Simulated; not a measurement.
# Cd_Zn in ZnO (P6_3mc), charge 0, part 2 of 2

Wanted: the geometry of Cd_Zn at charge 0 in ZnO (P6_3mc), and the states that it brings. We take a cell of 72 host atoms with 1 Zn taken out and 1 Cd put in.

Plane-wave PAW DFT, r2SCAN; relaxation and single points of a defect supercell.

So far: Starting point; Geometry, r2SCAN.

### Step 3. Single point on the relaxed structure

Level of this step: plane-wave PAW DFT, r2SCAN; single point of a neutral defect supercell on the structure relaxed with r2SCAN; PAW set soft_1.

The relaxed structure is kept and the sampling changed to a 2×2×2 shifted mesh. This run also reports how far each state near the gap is spread.

The sampling is now a 2×2×2 shifted mesh.

q0.point/input.yaml reads:

```yaml
crystal:
  checkpoint: "../q0.relax.run"
  host: checkpoint
basis:
  ecutwfc: 500
  xc_grid: 2
hamiltonian:
  xc: r2scan
  pseudopotentials: { kind: paw, paw: { folder: soft_1 } }
kpoints:
  mp_grid: { grid: [2, 2, 2], shift: [0.5, 0.5, 0.5] }
scf:
  occupations: { method: fermi_dirac, width: 0.01 }
  max_iter: 100
output:
  forces: true
  eigenvalues: true
  charged_corrections:
    epsilon: [5.3, 5.3, 5.34]
    static_epsilon: [10.07, 10.07, 10.93]
    defect_position: [0.444444, 0.555556, 0.500209]
  eigenstates: { localisation: true }
  populations: true
  band_densities: [{ bands: [v1, v1] }, { bands: [c1, c1] }]
  write_density: true
  write_potential: true
  volumetric_format: npy
checkpoint:
  read: "../q0.relax.run"
  write: "../q0.point.run"
  compress: false
  write_wavefunctions: false
  write_every: 100000
```

Started as:

```console
$ dft run input.yaml --threads 4 --pin off --max-ram 15073MiB --backend cpu --events-out ev --progress --plain --runs-dir out
```

Numbers of over 12 decimals in the logs are rounded to 6 here.

Output:

```text
[...]
crystal.checkpoint: the structure is that of <dir>, a `relax` run, at its step 5: its result, under r2scan at a charge of 0 e; 72 atoms read, 0 with a starting moment; crystal.structure_sha256 for this input is
[...]
Crystal: 72 atoms, lattice volume = 850.248 Å³
Basis set: ecut = 500 eV, 21561 PW (Γ), exchange–correlation on 144×144×160 points (8 copies of the dense FFT grid, shifted against one another)
Bands: 400, of which v1, the nominal top of the filled ones, is band 328 counted from 1 (327 counted from 0)
Symmetry: 1 space group operations
[...]
k-points: 4 of 8 (time reversal used)
[...]
SCF iter   7: F=-145158.965744 eV  HF=-145158.965744 eV  |F-HF|=2.60e-8  |Δ(HF+E_count)|=   1.75e-8  Δρ=2.41e-6  dr2=3.76e-8  dr2_τ=3.58e-9  ethr=1.52e-11  ⟨swp⟩=9.5  Hψ=10129  notcnv=0
SCF 1 converged in 7 iterations: F = -145158.965744 eV  dr2 = 3.76e-8
[...]
SCF converged after 7 iterations
Free energy (F): -145158.965744 eV
[...]
Internal energy: -145158.965744 eV  (E = F + TS)
E sigma→0 (E₀):  -145158.965744 eV
Fermi energy:    8.079851 eV
[...]
--- Forces (eV/Å), atoms counted from 1 ---
  atom   1  Zn    -0.01596901     0.01013043     0.00390952
  atom   2  Zn    -0.00180506    -0.01296460    -0.01045765
  [... 6 atoms left out ...]
  atom   9  Zn    -0.01425475     0.00282629     0.01897384
  [... 1 atom left out ...]
  atom  11  O     -0.00581050     0.01262045    -0.02546183
  [... 23 atoms left out ...]
  atom  35  O      0.00728902    -0.00081280    -0.02079376
  atom  36  O      0.00519192    -0.00466933    -0.01091113
  [... 1 atom left out ...]
  atom  38  Cd     0.01358553    -0.00886478     0.02088505
  [... 1 atom left out ...]
  atom  40  O     -0.00627181    -0.00381269     0.00148954
  atom  41  Zn    -0.01024357     0.01717164     0.01880721
  [... 1 atom left out ...]
  atom  43  O     -0.01377607    -0.00377566    -0.02635565
  [... 1 atom left out ...]
  atom  45  Zn    -0.00355219     0.02314206     0.00136605
  [... 16 atoms left out ...]
  atom  62  Zn     0.01529942     0.00053960     0.01519760
  [... 10 atoms left out ...]
  max |Σ_I F_I| component: 2.74e-2 eV/Å
--- Band table (eV) ---
[...]
[... further k-points left out ...]
--- Löwdin populations: 72 sites ---
  site symbol       q [e]
     0     Zn     10.5167
     1     Zn     10.5169
  [... 6 atoms left out ...]
     8     Zn     10.5165
  [... 1 atom left out ...]
    10      O      7.3065
  [... 23 atoms left out ...]
    34      O      7.3069
    35      O      7.3109
  [... 1 atom left out ...]
    37     Cd     18.5639
  [... 1 atom left out ...]
    39      O      7.3040
    40     Zn     10.5164
  [... 1 atom left out ...]
    42      O      7.3064
  [... 1 atom left out ...]
    44     Zn     10.5181
  [... 16 atoms left out ...]
    61     Zn     10.5156
  [... 10 atoms left out ...]
  spilling = 0.009138 (of n_electrons = 656.000000)
--- Band densities, each state counted as filled ---
  window                                       electrons  max residual (eV)  cut levels
  bands: [v1, v1]                               2.000000            9.9e-10           0
  bands: [c1, c1]                               2.000000             1.2e-4           0
```

It took 3.7 min on 4 threads of Arm Neoverse V1, shared host; peak memory 7.5 GiB; 15 min of CPU time.

The column dr2 measures how far the density is from self-consistency, as an energy; F and HF (Harris–Foulkes) agree once it is small.

Under r2SCAN at a 2×2×2 shifted mesh the largest force component on this structure is 0.03 eV/Å.

From eigenstates.tsv, first k-point; energies on the run's zero. The participation number counts the atoms that a state is spread over, of 72; bands count from 0.

```
spin  band  energy (eV)  occupation  participation  largest share on  share
both   322        6.677        2.00           60.0               O39   0.03
both   323        6.691        2.00           52.3               O44   0.04
both   324        6.712        2.00           56.5               O35   0.04
both   325        6.741        2.00           55.9               O51   0.04
both   326        6.856        2.00           63.1               O51   0.02
both   327        6.937        2.00           60.9               O35   0.03
both   328        9.692        0.00           69.3              Cd38   0.03
both   329       10.517        0.00           52.3              Cd38   0.06
both   330       10.620        0.00           59.5              Zn29   0.03
both   331       10.869        0.00           68.3               O36   0.02
both   332       11.455        0.00           54.7              Cd38   0.04
```

Under r2SCAN at the first k-point of a 2×2×2 shifted mesh, the highest filled state is spread over 61 of 72 atoms, and the lowest empty one, 2.76 eV above it, is spread over 69 of 72 atoms.

Löwdin populations of the atoms near the centre, and their excess over far atoms of the same element, which can also hold differences between inequivalent host sites (the log counts sites from 0):

```
atom  distance from the centre (Å)  electrons  excess
Cd38                          0.01     18.564       -
 O35                          2.15      7.307  -0.011
 O11                          2.15      7.306  -0.011
 O43                          2.16      7.306  -0.011
 O40                          2.18      7.304  -0.014
 O36                          3.21      7.311  -0.007
Zn45                          3.26     10.518   0.001
Zn41                          3.26     10.516  -0.001
```

Smooth density of the highest filled band in the ac plane at fractional y = 0.556, through the centre, with atoms of Zn and O and Cd within 0.45 Å of it.

Ten steps, logarithmic in the rise over the least value, from '0' (0.000 Å⁻³) to '9' (0.071 Å⁻³), each cell a mean:
```
126741222126741232126751122
100000233100000232100000233
100000111100000111100000111
000000000000000000000000000
000000000000000000000000000
121121111134342111122121011
256663100268874100256664100
257874100256664100257874100
133342100121121000133342100
000000000000000000000000000
024431000123232000023431000
149962111146653111148972111
137851222135542122127851233
200001232101110233200001333
100001222100000122100001122
000000000000000000000000000
000000000000000000000000000
122121111122132111121122111
257764101257774101257774100
368985201368985200368985200
233343100234243100244243100
000010000000000000010000000
012321000013321000012321000
148961111138962011137962011
```
Columns run along a (9.7 Å), rows up along c (10.4 Å). Atoms in or near the plane, at fractional coordinates: Zn at (0.11, 0.00), O at (0.11, 0.19), Zn at (0.11, 0.50), O at (0.11, 0.69), Zn at (0.44, 0.00), O at (0.44, 0.19), Cd at (0.44, 0.50), O at (0.44, 0.71), Zn at (0.78, 0.00), O at (0.78, 0.19), Zn at (0.78, 0.50), O at (0.78, 0.69).

Smooth density of the lowest empty band in the ac plane at fractional y = 0.556, through the centre, with atoms of Zn and O and Cd within 0.45 Å of it.

Ten steps, logarithmic in the rise over the least value, from '_' (0.05 × 1e-2 Å⁻³) to '@' (3.91 × 1e-2 Å⁻³), each cell a mean:
```
..::--==::::..____..::----::::..____..::--==::::..____
..--------::______..--------::______..--------::______
::--====----......::----==--::......::--====--::..__..
------------------------------------------------------
----::..::--======--::::::::--========::::..::--======
--..--==::..--====--::++++==::--====--..--==::::======
::==##%%##::::==--..++%%@@##--::==--..==%%%%**::::==--
..++%%@@%%--::----..==@@@@##::::----..++@@@@##--::----
..::++**==..::====--..==++--..--==--::::++**==..::----
--::....::--====++====::::--==++====--::....::--------
==--::::--======++++++::::--++++========::::--==------
--::==**--==----====--++##======--------==**------::::
..::--==::::....::--::==++::----....::::--==::::..____
..::------::______::==========::____..::------::______
..----==--::......--==++++++==::....::----==--::..__..
--------------------==========------------------------
--::....::--======----::::::--======--::....::----====
::..----::..--====--..====::..--====--..--==::..--====
..==##%%**..::==--..==%%@@##::::==--..==##%%**::::----
__++%%@@##::..--::..==%%@@##::..--::..++%%@@##--..--::
..::++**==__::----....++++==..::--::..::++**==..::--::
--::......::--------::::..::--------::::......::------
----::::--==------==--::::--==----------::::::--------
--::==++----::::::----==**------::::----==**------::::
```
Columns run along a (9.7 Å), rows up along c (10.4 Å). Atoms in or near the plane, at fractional coordinates: Zn at (0.11, 0.00), O at (0.11, 0.19), Zn at (0.11, 0.50), O at (0.11, 0.69), Zn at (0.44, 0.00), O at (0.44, 0.19), Cd at (0.44, 0.50), O at (0.44, 0.71), Zn at (0.78, 0.00), O at (0.78, 0.19), Zn at (0.78, 0.50), O at (0.78, 0.69).

Valence density in the ac plane at fractional y = 0.556, through the centre, with atoms of Zn and O and Cd within 0.45 Å of it. It is the smooth field of the valence electrons, not physical close to the nuclei.

Values in e/Å³, 13 rows by 16 columns, each cell a mean:
```
 0  6  4  0  0  0  3  7  1  0  0  1  7  2  0  0
 0  0  0  0  0  0  0  0  0  0  0  0  0  0  0  0
 0  0  0  0  0  0  0  1  0  0  0  0  0  0  0  0
 1  4  3  1  0  0  3  5  1  0  0  1  4  2  0  0
 0  3  2  0  0  0  1  2  0  0  0  1  3  1  0  0
 0  2  2  0  0  0  3  5  1  0  0  0  3  1  0  0
 1 15 10  0  0  1  9 16  3  0  0  2 19  5  0  0
 0  1  1  0  0  0  1  2  0  0  0  0  1  0  0  0
 0  0  0  0  0  0  0  0  0  0  0  0  0  0  0  0
 0  1  1  0  0  0  1  2  0  0  0  0  1  1  0  0
 1  5  4  1  0  0  3  5  1  0  0  1  6  3  0  0
 0  1  1  0  0  0  1  1  0  0  0  0  1  1  0  0
 1 11  8  0  0  0  5 14  1  0  0  1 15  4  0  0
```
Columns run along a (9.7 Å), rows up along c (10.4 Å). Atoms in or near the plane, at fractional coordinates: Zn at (0.11, 0.00), O at (0.11, 0.19), Zn at (0.11, 0.50), O at (0.11, 0.69), Zn at (0.44, 0.00), O at (0.44, 0.19), Cd at (0.44, 0.50), O at (0.44, 0.71), Zn at (0.78, 0.00), O at (0.78, 0.19), Zn at (0.78, 0.50), O at (0.78, 0.69).

From the caveats of place-levels on the r2SCAN run of this state at a 2×2×2 shifted mesh, each cut to its opening words:

- charge 0: its displacements don't fall off away from the defect: farther atoms stand 0.015 Å off the host's places

### Step 4. Outcome

```yaml
charge: 0
total_moment: none, the run has no spin polarisation
energy_gained_in_the_first_finished_relaxation_of_this_state_as_set_up: 2.75 eV, from the randomly displaced start
largest_displacement_from_the_ideal_sites: 0.20 Å
neighbours_of_cd38: O 2.15, O 2.15, O 2.15, O 2.18, O 3.21, Zn 3.26, Zn 3.26, Zn 3.26, Zn 3.26, Zn 3.26, Zn 3.26, Zn 3.27, Zn 3.27, Zn 3.27 Å
move_of_cd38_off_its_site: 0.01 Å
highest_filled_state_at_the_first_k_point: spread over 61 of 72 atoms
lowest_empty_state_at_the_first_k_point: 2.76 eV above it, spread over 69 of 72 atoms
```

At charge 0 the cell relaxes by 2.75 eV from its start (a figure that depends in part on that start) in its first finished relaxation; after the last one (r2SCAN) atoms stand up to 0.20 Å from the ideal sites; at the first k-point the highest filled state is spread over 61 of 72 atoms and the lowest empty one lies 2.76 eV above it. place-levels (r2SCAN) holds charge 0 at 0 μB, and puts (+1/0) at 0.00 eV (with band filling) and (0/−1) at 1.26 eV (with band filling) above the valence top, with a gap of 1.23 eV. The energy fell by 2.751 eV from the randomly displaced start; against the sites as typed, O40 ends farthest off, by 0.20 Å, once the mean shift is taken out. What this leaves open: r2SCAN makes the gap too small and tends to spread out bound carriers; spin–orbit coupling, which can matter with heavy atoms, is left out.

[Logs are printed without paths, hosts, clocks, repeated set-up lines and the standing remarks that a program may print on its own settings, such as how far it seeks lower states.]

[Hosts, paths, dates, database ids (printed as entryN), source tags and the programs' standing remarks are cut or masked in the printed files.]

[A defect's name tells the site on which it was built; relaxed atoms can leave that site.]

[For some hosts the program warned that the k-mesh of the response run may be too coarse for force constants and the static dielectric constant; such warnings are not shown here.]
